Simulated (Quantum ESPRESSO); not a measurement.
# Angle-resolved view of monolayer H-MoTe2, part 6 of 6

Aim: the bands that angle-resolved photoemission would see on monolayer H-MoTe2, and the vacuum level. Spin–orbit coupling is left out of the bands unless a step names it.

What experiments report for this system:
- Band energy, valence band maximum at K minus valence band top at Gamma: 0.615 eV (ARPES (He I, 21.2 eV); pristine exfoliated monolayer, measured at 30-40 K). “Direct Measurement of the Electronic Structure and band gap nature of atomic-layer-thick 2H-MoTe2”, 2020, arxiv:2001.05894.

Quantum ESPRESSO 7.5; DFT, PBEsol, plane waves, ultrasoft GBRV pseudopotentials, scalar-relativistic (the session's first sound run).

So far. Step 4 (Self-consistent run): Between step 2 and this run (Te2Mo) the value for the gap on the k-mesh moves from 1.04 eV to 1.03 eV. Step 7 (With LDA: self-consistent run): The value for the gap on the k-mesh stays at 1.03 eV, as in step 4 (changed since: LDA ultrasoft GBRV and potentials gbrv-LDA-1.5).

## (9) With LDA

Level of this step: DFT, LDA, plane waves, ultrasoft GBRV pseudopotentials, scalar-relativistic (Quantum ESPRESSO).

The run is repeated with LDA on the same cell, to see how much the levels hang on the functional.

bands.in reads:

```
&control
  calculation = 'bands'
  prefix = 'pes'
  outdir = './tmp'
  pseudo_dir = './pp'
  verbosity = 'high'
/
&system
  ibrav = 0
  nat = 3
  ntyp = 2
  ecutwfc = 40.0
  ecutrho = 200.0
  occupations = 'smearing'
  nbnd = 21
  smearing = 'fd'
  degauss = 0.00147
/
&electrons
  conv_thr = 1.8e-08
  mixing_beta = 0.3
  electron_maxstep = 120
  mixing_mode = 'local-TF'
  diago_full_acc = .true.
/
ATOMIC_SPECIES
Te 127.6000 te_lda_v1.uspp.F.UPF
Mo 95.9500 mo_lda_v1.uspp.F.UPF
CELL_PARAMETERS angstrom
 3.560232820 0.000000000 0.000000000
 -1.780116410 3.083250630 0.000000000
 0.000000000 0.000000000 18.579975700
ATOMIC_POSITIONS crystal
Te 0.333333330 0.666666670 0.595799510
Mo 0.000000000 0.000000000 0.500000000
Te 0.333333330 0.666666670 0.404200490
K_POINTS crystal
48
 0.33333333 0.33333333 0.00000000 1
 0.31666667 0.31666667 0.00000000 1
 0.30000000 0.30000000 0.00000000 1
 0.28333333 0.28333333 0.00000000 1
 0.26666667 0.26666667 0.00000000 1
 0.25000000 0.25000000 0.00000000 1
 ! [... 40 more points ...]
 0.36666667 0.26666667 0.00000000 1
 0.35000000 0.30000000 0.00000000 1
```

The run is started by

```sh
$ OMP_NUM_THREADS=1 mpirun -n 4 pw.x -nk 4 -in bands.in > bands.out
```

The program printed:

```text
[banner, memory and clock lines left out]
Program PWSCF v.7.5 starts

          URL

     Atomic positions and unit cell read from directory:
     ./tmp/pes.save/

     Message from routine setup:
     using ibrav=0 with symmetry is DISCOURAGED, use correct ibrav instead

     G-vector sticks info

     bravais-lattice index     =            0
     lattice parameter (alat)  =       6.7279  a.u.
     unit-cell volume          =    1376.3503 (a.u.)^3
     number of atoms/cell      =            3
     number of atomic types    =            2
     number of electrons       =        26.00
     number of Kohn-Sham states=           21
     kinetic-energy cutoff     =      40.0000  Ry
     charge density cutoff     =     200.0000  Ry
     Exchange-correlation= SLA  PZ   NOGX NOGC
                           (   1   1   0   0   0   0   0)

     celldm(1)=   6.727865  celldm(2)=   0.000000  celldm(3)=   0.000000
     celldm(4)=   0.000000  celldm(5)=   0.000000  celldm(6)=   0.000000

     crystal axes: (cart. coord. in units of alat)
               a(1) = (   1.000000   0.000000   0.000000 )
               a(2) = (  -0.500000   0.866025   0.000000 )
               a(3) = (   0.000000   0.000000   5.218753 )

     reciprocal axes: (cart. coord. in units 2 pi/alat)
               b(1) = (  1.000000  0.577351 -0.000000 )
               b(2) = (  0.000000  1.154701  0.000000 )
               b(3) = (  0.000000 -0.000000  0.191617 )

     PseudoPot. # 1 for Te read from file:
     ./pp/te_lda_v1.uspp.F.UPF
     Pseudo is Ultrasoft + core correction, Zval =  6.0
     Generated by new atomic code, or converted to UPF format
     Using radial grid of  891 points,  5 beta functions with:
                l(1) =   0
                l(2) =   0
                l(3) =   1
                l(4) =   1
                l(5) =   2
     Q(r) pseudized with  6 coefficients,  rinner =    1.800   1.800   1.800
                                                       1.800   1.800

     PseudoPot. # 2 for Mo read from file:
     ./pp/mo_lda_v1.uspp.F.UPF
     Pseudo is Ultrasoft + core correction, Zval = 14.0
     Generated by new atomic code, or converted to UPF format
     Using radial grid of  889 points,  6 beta functions with:
                l(1) =   0
                l(2) =   0
                l(3) =   1
                l(4) =   1
                l(5) =   2
                l(6) =   2
     Q(r) pseudized with  6 coefficients,  rinner =    1.000   1.000   1.000
                                                       1.000   1.000

     atomic species   valence    mass     pseudopotential
     Te                6.00   127.60000     Te( 1.00)
     Mo               14.00    95.95000     Mo( 1.00)

     12 Sym. Ops. (no inversion) found

                                    s                        frac. trans.

      isym =  1     identity

 cryst.   s( 1) = (     1          0          0      )
                  (     0          1          0      )
                  (     0          0          1      )

 cart.    s( 1) = (  1.0000000 -0.0000000  0.0000000 )
                  (  0.0000000  1.0000000  0.0000000 )
                  (  0.0000000  0.0000000  1.0000000 )

      isym =  2     180 deg rotation - cart. axis [0,1,0]

 cryst.   s( 2) = (    -1          0          0      )
                  (     1          1          0      )
                  (     0          0         -1      )

 cart.    s( 2) = ( -1.0000000 -0.0000000  0.0000000 )
                  (  0.0000000  1.0000000  0.0000000 )
                  (  0.0000000  0.0000000 -1.0000000 )

      isym =  3     120 deg rotation - cryst. axis [0,0,1]

 cryst.   s( 3) = (     0          1          0      )
                  (    -1         -1          0      )
                  (     0          0          1      )

 cart.    s( 3) = ( -0.5000000 -0.8660258  0.0000000 )
                  (  0.8660250 -0.5000000  0.0000000 )
                  (  0.0000000  0.0000000  1.0000000 )

      isym =  4     120 deg rotation - cryst. axis [0,0,-1]

 cryst.   s( 4) = (    -1         -1          0      )
                  (     1          0          0      )
                  (     0          0          1      )

 cart.    s( 4) = ( -0.5000000  0.8660258  0.0000000 )
                  ( -0.8660250 -0.5000000  0.0000000 )
                  (  0.0000000  0.0000000  1.0000000 )

      isym =  5     180 deg rotation - cryst. axis [1,-1,0]

 cryst.   s( 5) = (     0         -1          0      )
[...]
cart.    s( 5) = (  0.5000000 -0.8660258  0.0000000 )
[...]
isym =  6     180 deg rotation - cryst. axis [2,1,0]

 cryst.   s( 6) = (     1          1          0      )
[...]
cart.    s( 6) = (  0.5000000  0.8660258  0.0000000 )
[...]
isym =  7     inv. 180 deg rotation - cart. axis [0,0,1]

 cryst.   s( 7) = (     1          0          0      )
[...]
cart.    s( 7) = (  1.0000000 -0.0000000  0.0000000 )
[...]
isym =  8     inv. 180 deg rotation - cart. axis [1,0,0]

 cryst.   s( 8) = (    -1          0          0      )
[...]
cart.    s( 8) = ( -1.0000000 -0.0000000  0.0000000 )
[...]
isym =  9     inv.  60 deg rotation - cryst. axis [0,0,1]

 cryst.   s( 9) = (    -1         -1          0      )
[...]
cart.    s( 9) = ( -0.5000000  0.8660258  0.0000000 )
[...]
isym = 10     inv.  60 deg rotation - cryst. axis [0,0,-1]

 cryst.   s(10) = (     0          1          0      )
[...]
cart.    s(10) = ( -0.5000000 -0.8660258  0.0000000 )
[...]
isym = 11     inv. 180 deg rotation - cryst. axis [0,1,0]

 cryst.   s(11) = (     1          1          0      )
                  (     0         -1          0      )
                  (     0          0          1      )

 cart.    s(11) = (  0.5000000  0.8660258  0.0000000 )
                  (  0.8660250 -0.5000000  0.0000000 )
                  (  0.0000000  0.0000000  1.0000000 )

      isym = 12     inv. 180 deg rotation - cryst. axis [1,1,0]

 cryst.   s(12) = (     0         -1          0      )
                  (    -1          0          0      )
                  (     0          0          1      )

 cart.    s(12) = (  0.5000000 -0.8660258  0.0000000 )
                  ( -0.8660250 -0.5000000  0.0000000 )
                  (  0.0000000  0.0000000  1.0000000 )

   Cartesian axes

     site n.     atom                  positions (alat units)
         1        Te     tau(   1) = (  -0.0000000   0.5773500   3.1093305  )
[...]
k(   10) = (   0.1833333   0.3175428   0.0000000), wk =   0.0416667
        k(   11) = (   0.1666667   0.2886753   0.0000000), wk =   0.0416667
        k(   12) = (   0.1500000   0.2598077   0.0000000), wk =   0.0416667
        k(   13) = (   0.1333333   0.2309402   0.0000000), wk =   0.0416667
        k(   14) = (   0.1166667   0.2020727   0.0000000), wk =   0.0416667
        k(   15) = (   0.1000000   0.1732052   0.0000000), wk =   0.0416667
        k(   16) = (   0.0833333   0.1443376   0.0000000), wk =   0.0416667
[...]
cryst. coord.
[...]
k(   41) = (   0.4666667   0.0666667   0.0000000), wk =   0.0416667
        k(   42) = (   0.4500000   0.1000000   0.0000000), wk =   0.0416667
        k(   43) = (   0.4333333   0.1333333   0.0000000), wk =   0.0416667
        k(   44) = (   0.4166667   0.1666667   0.0000000), wk =   0.0416667
        k(   45) = (   0.4000000   0.2000000   0.0000000), wk =   0.0416667
        k(   46) = (   0.3833333   0.2333333   0.0000000), wk =   0.0416667
        k(   47) = (   0.3666667   0.2666667   0.0000000), wk =   0.0416667
        k(   48) = (   0.3500000   0.3000000   0.0000000), wk =   0.0416667

     Dense  grid:    65703 G-vectors     FFT dimensions: (  32,  32, 160)

     Smooth grid:    47187 G-vectors     FFT dimensions: (  27,  27, 144)

     Dynamical RAM for                 wfc:       1.88 MB

     Dynamical RAM for     wfc (w. buffer):       1.88 MB

     Dynamical RAM for           str. fact:       2.01 MB

     Dynamical RAM for           local pot:       0.00 MB

     Dynamical RAM for          nlocal pot:       3.95 MB

     Dynamical RAM for                qrad:       2.27 MB

     Dynamical RAM for          rho,v,vnew:       6.76 MB

     Dynamical RAM for           G-vectors:       4.12 MB

     Dynamical RAM for          h,s,v(r/c):       0.08 MB

     Dynamical RAM for          <psi|beta>:       0.01 MB

     Dynamical RAM for                 psi:       3.77 MB

     Dynamical RAM for                hpsi:       3.77 MB

     Dynamical RAM for                spsi:       3.77 MB

     Dynamical RAM for      wfcinit/wfcrot:       3.78 MB

     Dynamical RAM for           addusdens:      47.87 MB

     The potential is recalculated from file :
     ./tmp/pes.save/charge-density

     negative rho (up, down):  2.438E-03 0.000E+00
     Starting wfcs are   21 randomized atomic wfcs

     Band Structure Calculation
     Davidson diagonalization with overlap

     Computing kpt #:     1  of    12 on this pool

     Computing kpt #:     2  of    12 on this pool

     Computing kpt #:     3  of    12 on this pool

     Computing kpt #:     4  of    12 on this pool

     Computing kpt #:     5  of    12 on this pool

     Computing kpt #:     6  of    12 on this pool

     Computing kpt #:     7  of    12 on this pool

     Computing kpt #:     8  of    12 on this pool

     Computing kpt #:     9  of    12 on this pool

     Computing kpt #:    10  of    12 on this pool

     Computing kpt #:    11  of    12 on this pool

     Computing kpt #:    12  of    12 on this pool

     ethr =  6.92E-11,  avg # of iterations = 51.7

     End of band structure calculation

          k = 0.3333 0.5774 0.0000 (  5895 PWs)   bands (ev):

   -60.2995 -34.4926 -34.4780 -34.4763 -10.2247  -9.9562  -4.2509  -4.0976
    -3.5392  -2.6809  -2.6349  -1.3996   0.2520   1.2783   2.1764   2.7728
     4.3153   5.3067   5.4012   7.6036   8.6951

          k = 0.3167 0.5485 0.0000 (  5885 PWs)   bands (ev):

   -60.2996 -34.4941 -34.4782 -34.4741 -10.2365  -9.9644  -4.2401  -4.1622
    -3.4456  -2.6790  -2.6320  -1.3867   0.2300   1.3055   2.1902   2.7309
     4.2956   5.2085   5.5721   7.5692   8.5860

          k = 0.3000 0.5196 0.0000 (  5885 PWs)   bands (ev):

   -60.2997 -34.4967 -34.4785 -34.4694 -10.2749  -9.9903  -4.2683  -4.2020
    -3.2491  -2.6770  -2.6264  -1.3456   0.1689   1.3806   2.2249   2.6077
     4.2393   5.1915   5.8081   7.4887   8.3114

          k = 0.2833 0.4907 0.0000 (  5893 PWs)   bands (ev):

   -60.2999 -34.4988 -34.4791 -34.4639 -10.3422 -10.0351  -4.3436  -4.1304
    -3.0306  -2.6695  -2.6195  -1.2762   0.0857   1.4839   2.2699   2.4249
     4.1551   5.2745   6.0747   7.3933   7.9794

          k = 0.2667 0.4619 0.0000 (  5893 PWs)   bands (ev):

   -60.3002 -34.4995 -34.4800 -34.4580 -10.4387 -10.0987  -4.3686  -4.0216
    -2.8736  -2.6094  -2.6002  -1.1826  -0.0010   1.5924   2.2156   2.3143
     4.0561   5.4330   6.3666   7.2939   7.6498

          k = 0.2500 0.4330 0.0000 (  5877 PWs)   bands (ev):

   -60.3006 -34.4987 -34.4812 -34.4521 -10.5619 -10.1793  -4.3407  -3.8748
    -2.8611  -2.5923  -2.3996  -1.0715  -0.0781   1.6831   2.0160   2.3470
     3.9575   5.6455   6.6547   7.1825   7.3705

          k = 0.2333 0.4041 0.0000 (  5875 PWs)   bands (ev):

   -60.3011 -34.4961 -34.4827 -34.4463 -10.7074 -10.2742  -4.2651  -3.6919
    -2.9166  -2.5639  -2.1522  -0.9506  -0.1401   1.7051   1.8923   2.3587
     3.8737   5.8912   6.7737   7.0441   7.3019

          k = 0.2167 0.3753 0.0000 (  5859 PWs)   bands (ev):

   -60.3016 -34.4920 -34.4844 -34.4407 -10.8693 -10.3801  -4.1528  -3.4776
    -2.9977  -2.5196  -1.9019  -0.8274  -0.1901   1.6194   1.9029   2.3444
     3.8139   6.1188   6.6548   6.8701   7.3893

          k = 0.2000 0.3464 0.0000 (  5873 PWs)   bands (ev):

[...]
3.7789   6.1332   6.6659   6.7125   7.2035

          k = 0.1833 0.3175 0.0000 (  5877 PWs)   bands (ev):

[...]
3.7616   5.9451   6.4450   6.9014   7.0535

          k = 0.1667 0.2887 0.0000 (  5879 PWs)   bands (ev):

[...]
3.7502   5.7267   6.2204   6.7039   7.3453

          k = 0.1500 0.2598 0.0000 (  5891 PWs)   bands (ev):

[...]
3.7336   5.5155   6.0017   6.4900   7.6581

          k = 0.1333 0.2309 0.0000 (  5875 PWs)   bands (ev):

[...]
3.7039   5.3200   5.7956   6.2943   7.8695

          k = 0.1167 0.2021 0.0000 (  5873 PWs)   bands (ev):

[...]
3.6578   5.1432   5.6066   6.1184   7.7208

          k = 0.1000 0.1732 0.0000 (  5871 PWs)   bands (ev):

[...]
3.5968   4.9863   5.4385   5.9623   7.5787

          k = 0.0833 0.1443 0.0000 (  5867 PWs)   bands (ev):

[...]
3.5259   4.8496   5.2935   5.8247   7.4242

[...]
k = 0.4667 0.3464 0.0000 (  5888 PWs)   bands (ev):

[...]
3.6624   4.2276   6.6658   7.0193   7.0990

          k = 0.4500 0.3753 0.0000 (  5892 PWs)   bands (ev):

[...]
3.7016   4.3291   6.9642   7.2742   7.3738

          k = 0.4333 0.4041 0.0000 (  5884 PWs)   bands (ev):

[...]
3.8037   4.4451   7.0786   7.5522   7.7804

          k = 0.4167 0.4330 0.0000 (  5886 PWs)   bands (ev):

[...]
3.9213   4.5691   7.1686   7.3189   7.8061

          k = 0.4000 0.4619 0.0000 (  5878 PWs)   bands (ev):

   -60.2999 -34.5068 -34.4792 -34.4550 -10.3423 -10.0420  -4.6506  -4.1978
    -3.0141  -2.5081  -2.2120  -1.3003   0.0863   1.5239   2.3762   2.5110
     4.0408   4.7004   6.8350   7.2658   8.0299

          k = 0.3833 0.4907 0.0000 (  5903 PWs)   bands (ev):

   -60.2998 -34.5026 -34.4788 -34.4619 -10.2991 -10.0100  -4.4946  -4.2094
    -3.0759  -2.5703  -2.4901  -1.3305   0.1341   1.4442   2.3545   2.5150
     4.1502   4.8410   6.3741   7.3722   8.2393

          k = 0.3667 0.5196 0.0000 (  5901 PWs)   bands (ev):

   -60.2997 -34.4982 -34.4784 -34.4685 -10.2616  -9.9826  -4.3280  -4.2265
    -3.2395  -2.6325  -2.6103  -1.3629   0.1870   1.3652   2.2503   2.6417
     4.2382   4.9937   5.9590   7.4797   8.4391

          k = 0.3500 0.5485 0.0000 (  5889 PWs)   bands (ev):

   -60.2996 -34.4943 -34.4781 -34.4739 -10.2348  -9.9634  -4.2432  -4.1728
    -3.4404  -2.6743  -2.6299  -1.3890   0.2327   1.3031   2.1934   2.7359
     4.2955   5.1603   5.6136   7.5678   8.6121

     XML data file, pseudopotentials, collected wavefunctions

                                        0.00s GPU  (     553 calls)
```

It took 24 s on 4 MPI ranks of Arm Neoverse V2, shared host; 94 s of CPU time.

A(k,E), total over k along the path and E. Zero: valence-band maximum.

Ten even steps from '_' (0.01 eV⁻¹) to '@' (4.57 eV⁻¹), each cell a mean:
```
------::..____________......__________....::++++==--::------
______..::------------++##**----------::::::==++**==::______
__________________--%%@@##%%%%==::____..--::..____--..______
----::::....__..==**==______--**++**==::____________--++==--
----++++++**####**::__________..====--==--------------::----
..::--======--::__________________..----==========------::..
::..____________________________________________________..::
..______________________________________________________....
::------::......::--------------::________..--------------::
________::++****++====******++==++++++****++====--__________
__..::--::..::--==++==------==++**++**====--::::--==::....__
--::..__..--::::====%%@@@@@@%%==::----::....::::::----::::--
______::--..----==**::______::++++..__..----------::::::____
**####**==--==++--______________::++::____________..--++##**
..------==**==..__________________..++++------------------..
--..__::--..::______________________..::--..____________..--
******==--::::::--..__________..----::--::::------------****
__......__________..----------::________::--..____..----..__
____________________________________________------::________
____________________________________________________________
____________________________________________________________
____________________________________________________________
```
Columns: k along the path (Å⁻¹) from 0 to 2.78; rows upwards: E (eV) from -7.19 to 4.12.

Peaks of A(k,E) at the labelled points: for each region the eleven nearest the zero at most, each over 6 % of that point's highest, and the highest may be left out; weight and spread sum the levels within three half widths or 0.3 eV, so near peaks share levels. Peaks of the spectral function, the first 40 of 82 rows:

| point | weight on | E (eV) | A (1/eV) | weight near the peak | rms spread of levels (eV) |
| --- | --- | --- | --- | --- | --- |
| K | total | -4.49 | 4.933 | 2 | 0.077 |
| K | total | -4.35 | 4.947 | 2 | 0.077 |
| K | total | -3.79 | 4.184 | 1 | 0 |
| K | total | -2.91 | 7.43 | 2 | 0.023 |
| K | total | -1.65 | 4.04 | 1 | 0 |
| K | total | 0.01 | 3.977 | 1 | 0 |
| K | total | 1.03 | 4.053 | 1 | 0 |
| K | total | 1.93 | 4.087 | 1 | 0 |
| K | total | 2.53 | 4.035 | 1 | 0 |
| K | total | 4.07 | 4.023 | 1 | 0 |
| K | top | -4.49 | 1.381 | 0.59 | 0.076 |
| K | top | -4.35 | 1.541 | 0.59 | 0.076 |
| K | top | -3.79 | 1.249 | 0.298 | 0 |
| K | top | -2.91 | 2.438 | 0.658 | 0.022 |
| K | top | -1.65 | 1.094 | 0.271 | 0 |
| K | top | 0.01 | 0.398 | 0.099 | 0 |
| K | top | 1.03 | 0.168 | 0.038 | 0 |
| K | top | 1.93 | 1.091 | 0.272 | 0 |
| K | top | 2.53 | 0.491 | 0.119 | 0 |
| K | top | 4.07 | 0.721 | 0.178 | 0 |
| K | middle | -4.49 | 0.569 | 0.19 | 0.072 |
| K | middle | -3.79 | 0.614 | 0.147 | 0 |
| K | middle | -2.93 | 1.394 | 0.351 | 0.01 |
| K | middle | -1.65 | 0.731 | 0.18 | 0 |
| K | middle | 0.01 | 2.627 | 0.665 | 0 |
| K | middle | 1.03 | 2.394 | 0.594 | 0 |
| K | middle | 1.93 | 1.107 | 0.262 | 0 |
| K | middle | 2.53 | 2.295 | 0.576 | 0 |
| K | middle | 4.07 | 1.091 | 0.27 | 0 |
| Γ | total | -4.97 | 3.947 | 1 | 0 |
| Γ | total | -1.75 | 9.129 | 3 | 0.06 |
| Γ | total | -0.93 | 8.124 | 2 | 0 |
| Γ | total | -0.35 | 4.17 | 1 | 0 |
| Γ | total | 3.03 | 8.566 | 4 | 0.144 |
| Γ | total | 3.31 | 8.513 | 4 | 0.144 |
| Γ | total | 4.21 | 4.209 | 1 | 0 |
| Γ | top | -4.97 | 0.891 | 0.226 | 0 |
| Γ | top | -1.63 | 1.521 | 0.508 | 0.061 |
| Γ | top | -0.93 | 1.091 | 0.265 | 0 |
| Γ | top | -0.35 | 0.811 | 0.197 | 0 |

## (10) Outcome

```yaml
ionisation_potential: 4.98 eV
electron_affinity_kohn_sham: 3.95 eV
```

**Reading.** The valence top of monolayer H-MoTe2 lies 4.98 eV below the vacuum and the lowest empty level 3.95 eV. The gap on the path is direct at K. No difference from the measured values is worked out, since they weren't matched one to one with these outputs. The in-plane lattice is the parent's, not this functional's own, and band edges are sensitive to such strain. Spin–orbit coupling is left out, which matters for the heavy atoms here. The affinity uses the Kohn–Sham gap, which is too small, so the true affinity is lower and the true ionisation potential usually higher.

[Logs are printed without paths, hosts, clocks, repeated set-up lines and the standing remarks that a program may print on its own settings, such as how far it seeks lower states.]

[Hosts, paths, dates, database ids (printed as entryN), source tags and the programs' standing remarks are cut or masked in the printed files.]

[Maps of the electrostatic potential energy from the unnamed code leave out the sawtooth potential of an applied field or a dipole correction, so their vacuum need not be flat; work functions include it.]
